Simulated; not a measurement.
# AlRu3 (model structure): what the settings do to the optical spectrum, part 2 of 2

Settings are changed, step by step, from a base run on AlRu3 (model structure). The structure is a model built here, which may or may not match a known phase. It was built so: All Fe replaced by Ru in the Fm-3m structure of AlFe3.

DFT, PBE, plane-wave PAW, default files, scalar-relativistic, independent-particle optical response without local fields.

So far. Step 4 (Electronic temperature): The conductivity's main peak above 1 eV stays at 2.48 eV and the Drude plasma energy along the first axis goes from 3.16 to 2.82 eV, at 2.0 times the base run's time. Step 6 (Line width, 0.05 eV): The conductivity's main peak above 1 eV goes from 2.48 to 2.52 eV and the Drude plasma energy along the first axis stays at 3.16 eV, at about the same cost.

### 7. Sum at the mesh points, 11×11×11

How good is the plain sum over mesh points?

Input file input.yaml:

```yaml
crystal:
  lattice:
    - [0.0, 3.0354968995, 3.0354968995]
    - [3.0354968995, 0.0, 3.0354968995]
    - [3.0354968995, 3.0354968995, 0.0]
  atoms:
    - { symbol: Ru, position: [0.75, 0.75, 0.75] }
    - { symbol: Ru, position: [0.25, 0.25, 0.25] }
    - { symbol: Ru, position: [0.5, 0.5, 0.5] }
    - { symbol: Al, position: [0.0, 0.0, 0.0] }
kpoints:
  mp_grid: { grid: [8, 8, 8] }
scf:
  occupations: { method: fermi_dirac, width: 0.1 }
hamiltonian:
  xc: pbe
  pseudopotentials: { kind: paw }
output:
  optics:
    e_range: [0, 30]
    de: 0.05
    sigma: 0.15
    drude_damping: 0.03
    nscf_kmesh: { grid: [11, 11, 11] }
    kdotp_interpolation: "off"
    bands: auto
```

The run is started by

```console
> dft run input.yaml --threads 2 --pin off --max-ram 5120MiB --backend cpu --events-out ev --progress --plain --runs-dir out
```

Numbers of over 12 decimals in the logs are rounded to 6 here.

The log of the run:

```text
[...]
Crystal: 4 atoms, lattice volume = 55.940 Å³
Basis set: ecut = 420 eV, 1067 PW (Γ)
Bands: 31, of which v1, the nominal top of the filled ones, is band 26 counted from 1 (25 counted from 0)
[...]
k-points: 29 of 512
[...]
SCF 1 converged in 9 iterations: F = -18173.749753 eV  dr2 = 5.68e-13
[...]
SCF converged after 9 iterations
Free energy (F): -18173.749753 eV
[...]
Fermi energy:    19.354545 eV
[...]
(head of the table of spectra)
# intraband_term = drude
# n_periodic_directions = 3
[...]
# eps1_interband_at_0_completed(xx yy zz) = 239.010879 239.010879 239.010879
# k_sum = mesh_points (output.optics.kdotp_interpolation: off)
# f_sum_interband_n_eff(xx yy zz) = 43.001868 43.001868 43.001868
# f_sum_interband_n_eff_momentum_only(xx yy zz) = 29.082789 29.082789 29.082789
# fermi_ev = 19.356612
# fermi_mp_grid = 11 11 11
# fermi_mp_shift = 0 0 0
# occupation_method = fermi_dirac
# smearing_width_ev = 1e-1
# intraband_participation_number = 858.268805 of 1331 mesh points
# intraband_mesh_spread = 0.353261
# drude_damping_ev = 3e-2
[...]
# drude_plasma_energy_ev(xx yy zz) = 3.167135 3.167135 3.167135
# intraband_mesh_error_estimate(xx yy zz lowest highest) = -0.019176 -0.019176 -0.019176 -0.019176 -0.019176
# f_sum_intraband_n_eff(xx yy zz) = 0.406947 0.406947 0.406947
# f_sum_n_eff(xx yy zz) = 43.411881 43.411881 43.411881 of n_electrons = 51.000000
```

The job ended after 20 s (2 threads of Arm Neoverse V2, shared host; peak memory 0.57 GiB; 39 s of CPU time).

This step gave:

| Quantity | Value |
| --- | --- |
| Drude plasma energy, first axis | 3.167 eV |
| spectra valid up to | 61.4825 eV |
| electrons in the f-sum | 43.41 |

The sum runs over mesh points 0.16 Å⁻¹ apart with no interpolation, so peaks are partly noise of the mesh, and the Drude plasma energy, a sum over the Fermi surface, isn't converged.

The Im ε has structure finer than the step of the table below, so its rows give means over 1 eV, whole bins alone (the curve runs from 0.3 to 30 eV). Peaks (eV: height): base run 1.4: 66.3, 2.5: 47.4; sum at the mesh points, 11×11×11 1.5: 73.2, 2.5: 46.5.

The runs together. Table of Im ε by photon energy; means over each step:

| photon energy (eV) | base run | sum at the mesh points, 11×11×11 |
| --- | --- | --- |
| 1 | 52.0 | 48.1 |
| 2 | 45.1 | 46.4 |
| 3 | 25.4 | 25.4 |
| 4 | 10.9 | 10.9 |
| 5 | 6.66 | 6.64 |
| 6 | 5.71 | 5.68 |
| 7 | 4.13 | 4.08 |
| 8 | 4.47 | 4.55 |
| 9 | 4.64 | 4.63 |
| 10 | 3.77 | 3.72 |
| 11 | 4.36 | 4.38 |
| 12 | 3.34 | 3.33 |
| 13 | 2.66 | 2.68 |
| 14 | 2.12 | 2.12 |
| 15 | 1.79 | 1.79 |
| 16 | 1.76 | 1.78 |
| 17 | 1.62 | 1.60 |
| 18 | 1.46 | 1.46 |
| 19 | 1.53 | 1.50 |
| 20 | 1.25 | 1.31 |
| 21 | 1.34 | 1.32 |
| 22 | 1.16 | 1.14 |
| 23 | 1.17 | 1.18 |
| 24 | 0.945 | 0.946 |
| 25 | 0.906 | 0.902 |
| 26 | 0.795 | 0.802 |
| 27 | 0.636 | 0.625 |
| 28 | 0.536 | 0.548 |
| 29 | 0.588 | 0.585 |

The Drude plasma energy along the first axis hardly moves (3.164 to 3.167 eV), in 25 % of the base run's time.

### 8. Carrier damping, 0.5 eV

The carriers' scattering rate is a typed number in the Drude term.

Edit input.yaml of step 7 so:

```diff
@@ -22,5 +22,4 @@
     sigma: 0.15
-    drude_damping: 0.03
+    drude_damping: 0.5
     nscf_kmesh: { grid: [11, 11, 11] }
-    kdotp_interpolation: "off"
     bands: auto
```

The log of the run:

```text
[...]
Crystal: 4 atoms, lattice volume = 55.940 Å³
Basis set: ecut = 420 eV, 1067 PW (Γ)
Bands: 31, of which v1, the nominal top of the filled ones, is band 26 counted from 1 (25 counted from 0)
[...]
k-points: 29 of 512
[...]
SCF 1 converged in 9 iterations: F = -18173.749753 eV  dr2 = 5.68e-13
[...]
SCF converged after 9 iterations
Free energy (F): -18173.749753 eV
[...]
Fermi energy:    19.354545 eV
[...]
(head of the table of spectra)
# intraband_term = drude
# n_periodic_directions = 3
[...]
# eps1_interband_at_0_completed(xx yy zz) = 234.181589 234.181589 234.181589
# k_sum = mesh_cells
# eps2_relative_error = 0.0015
# drude_weight_relative_error = 0.0036
# eps1_interband_at_0_relative_error = 0.0037
# f_sum_interband_n_eff(xx yy zz) = 43.031060 43.031060 43.031060
# f_sum_interband_n_eff_momentum_only(xx yy zz) = 29.090426 29.090426 29.090426
# fermi_ev = 19.356476
# fermi_mp_grid = 11 11 11
# fermi_mp_shift = 0 0 0
# occupation_method = fermi_dirac
# smearing_width_ev = 1e-1
# drude_damping_ev = 5e-1
[...]
# drude_plasma_energy_ev(xx yy zz) = 3.164388 3.164388 3.164388
# f_sum_intraband_n_eff(xx yy zz) = 0.406241 0.406241 0.406241
# f_sum_n_eff(xx yy zz) = 43.437302 43.437302 43.437302 of n_electrons = 51.000000
```

Run time: 79 s. Hardware: 2 threads; peak memory 1.3 GiB; 2.6 min of CPU time.

Read-outs, printed or worked out from the files:

* main peak of the optical conductivity above 1 eV, first axis: 2.481 eV
* Drude plasma energy, first axis: 3.164 eV
* spectra valid up to: 61.4285 eV
* program's estimate of the k-sum error in Im epsilon: 0.15 %
* electrons in the f-sum: 43.44

The Im ε has structure finer than the step of the table below, so its rows give means over 1 eV, whole bins alone (the curve runs from 0.3 to 30 eV). Peaks (eV: height): base run 1.4: 66.3, 2.5: 47.4; carrier damping, 0.5 eV 1.4: 67.8, 2.5: 47.7.

The runs together. The Im ε by photon energy; means over each step:

| photon energy (eV) | base run | carrier damping, 0.5 eV |
| --- | --- | --- |
| 1 | 52.0 | 57.4 |
| 2 | 45.1 | 45.7 |
| 3 | 25.4 | 25.6 |
| 4 | 10.9 | 10.9 |
| 5 | 6.66 | 6.70 |
| 6 | 5.71 | 5.73 |
| 7 | 4.13 | 4.14 |
| 8 | 4.47 | 4.48 |
| 9 | 4.64 | 4.65 |
| 10 | 3.77 | 3.77 |
| 11 | 4.36 | 4.37 |
| 12 | 3.34 | 3.35 |
| 13 | 2.66 | 2.66 |
| 14 | 2.12 | 2.12 |
| 15 | 1.79 | 1.79 |
| 16 | 1.76 | 1.76 |
| 17 | 1.62 | 1.62 |
| 18 | 1.46 | 1.46 |
| 19 | 1.53 | 1.53 |
| 20 | 1.25 | 1.25 |
| 21 | 1.34 | 1.35 |
| 22 | 1.16 | 1.16 |
| 23 | 1.17 | 1.17 |
| 24 | 0.945 | 0.945 |
| 25 | 0.906 | 0.906 |
| 26 | 0.795 | 0.795 |
| 27 | 0.636 | 0.636 |
| 28 | 0.536 | 0.537 |
| 29 | 0.588 | 0.588 |

The conductivity's main peak above 1 eV stays at 2.48 eV and the Drude plasma energy along the first axis stays at 3.16 eV, at about the same cost.

### 9. The ladder

Missteps, static runs and runs along another axis are left out of this table.

Times are for 2 threads of Arm Neoverse V2, shared host. Results by setting:

| no. | run | Drude plasma energy, first axis (eV) | time | memory (GiB) |
| --- | --- | --- | --- | --- |
| 1 | spectrum | 3.164 | 80 s | 1.2 |
| 2 | electronic temperature | 2.816 | 2.7 min | 1.3 |
| 3 | line width, 0.05 eV | 3.164 | 83 s | 1.2 |
| 4 | sum at the mesh points, 11×11×11 (k not converged) | 3.167 | 20 s | 0.57 |
| 5 | carrier damping, 0.5 eV | 3.164 | 79 s | 1.3 |

### 10. What came out

```json
{
 "main peak of the optical conductivity above 1 eV, first axis": "2.48 eV",
 "Drude plasma energy, first axis": "3.16 eV"
}
```

**Reading.** The Drude plasma energy along the first axis, missteps apart, moves most in “electronic temperature” (-11 %). It changes by under 1 % in “sum at the mesh points, 11×11×11”, “line width, 0.05 eV” and “carrier damping, 0.5 eV”. Along x the bare Drude plasma energy is 3.2 eV; Re ε first rises through zero at 0.60 eV, far lower, because interband transitions screen the carriers. Im ε is 53 there, so the loss peak at that energy is weak. Across the runs of step 9 the Drude plasma energy, first axis runs from 2.82 eV (electronic temperature) to 3.17 eV (sum at the mesh points, 11×11×11 (k not converged)), while the wall time spans a factor of 8.0. In the base run ε includes the program's bounded estimate of what the bands above those summed add. The carriers' damping of 0.03 eV is typed, not computed; at 0.8 eV the carriers give 2 % of Im ε along the first axis; the rest comes from the sum over bands, which at low energy also holds close bands and the noise of the mesh. The Fermi-Dirac width of 0.1 eV acts as an electron temperature of 1200 K in the carriers' term.

[Logs are printed without paths, hosts, clocks, repeated set-up lines and the standing remarks that a program may print on its own settings, such as how far it seeks lower states.]

[Hosts, paths, dates, database ids (printed as entryN), source tags and the programs' standing remarks are cut or masked in the printed files.]
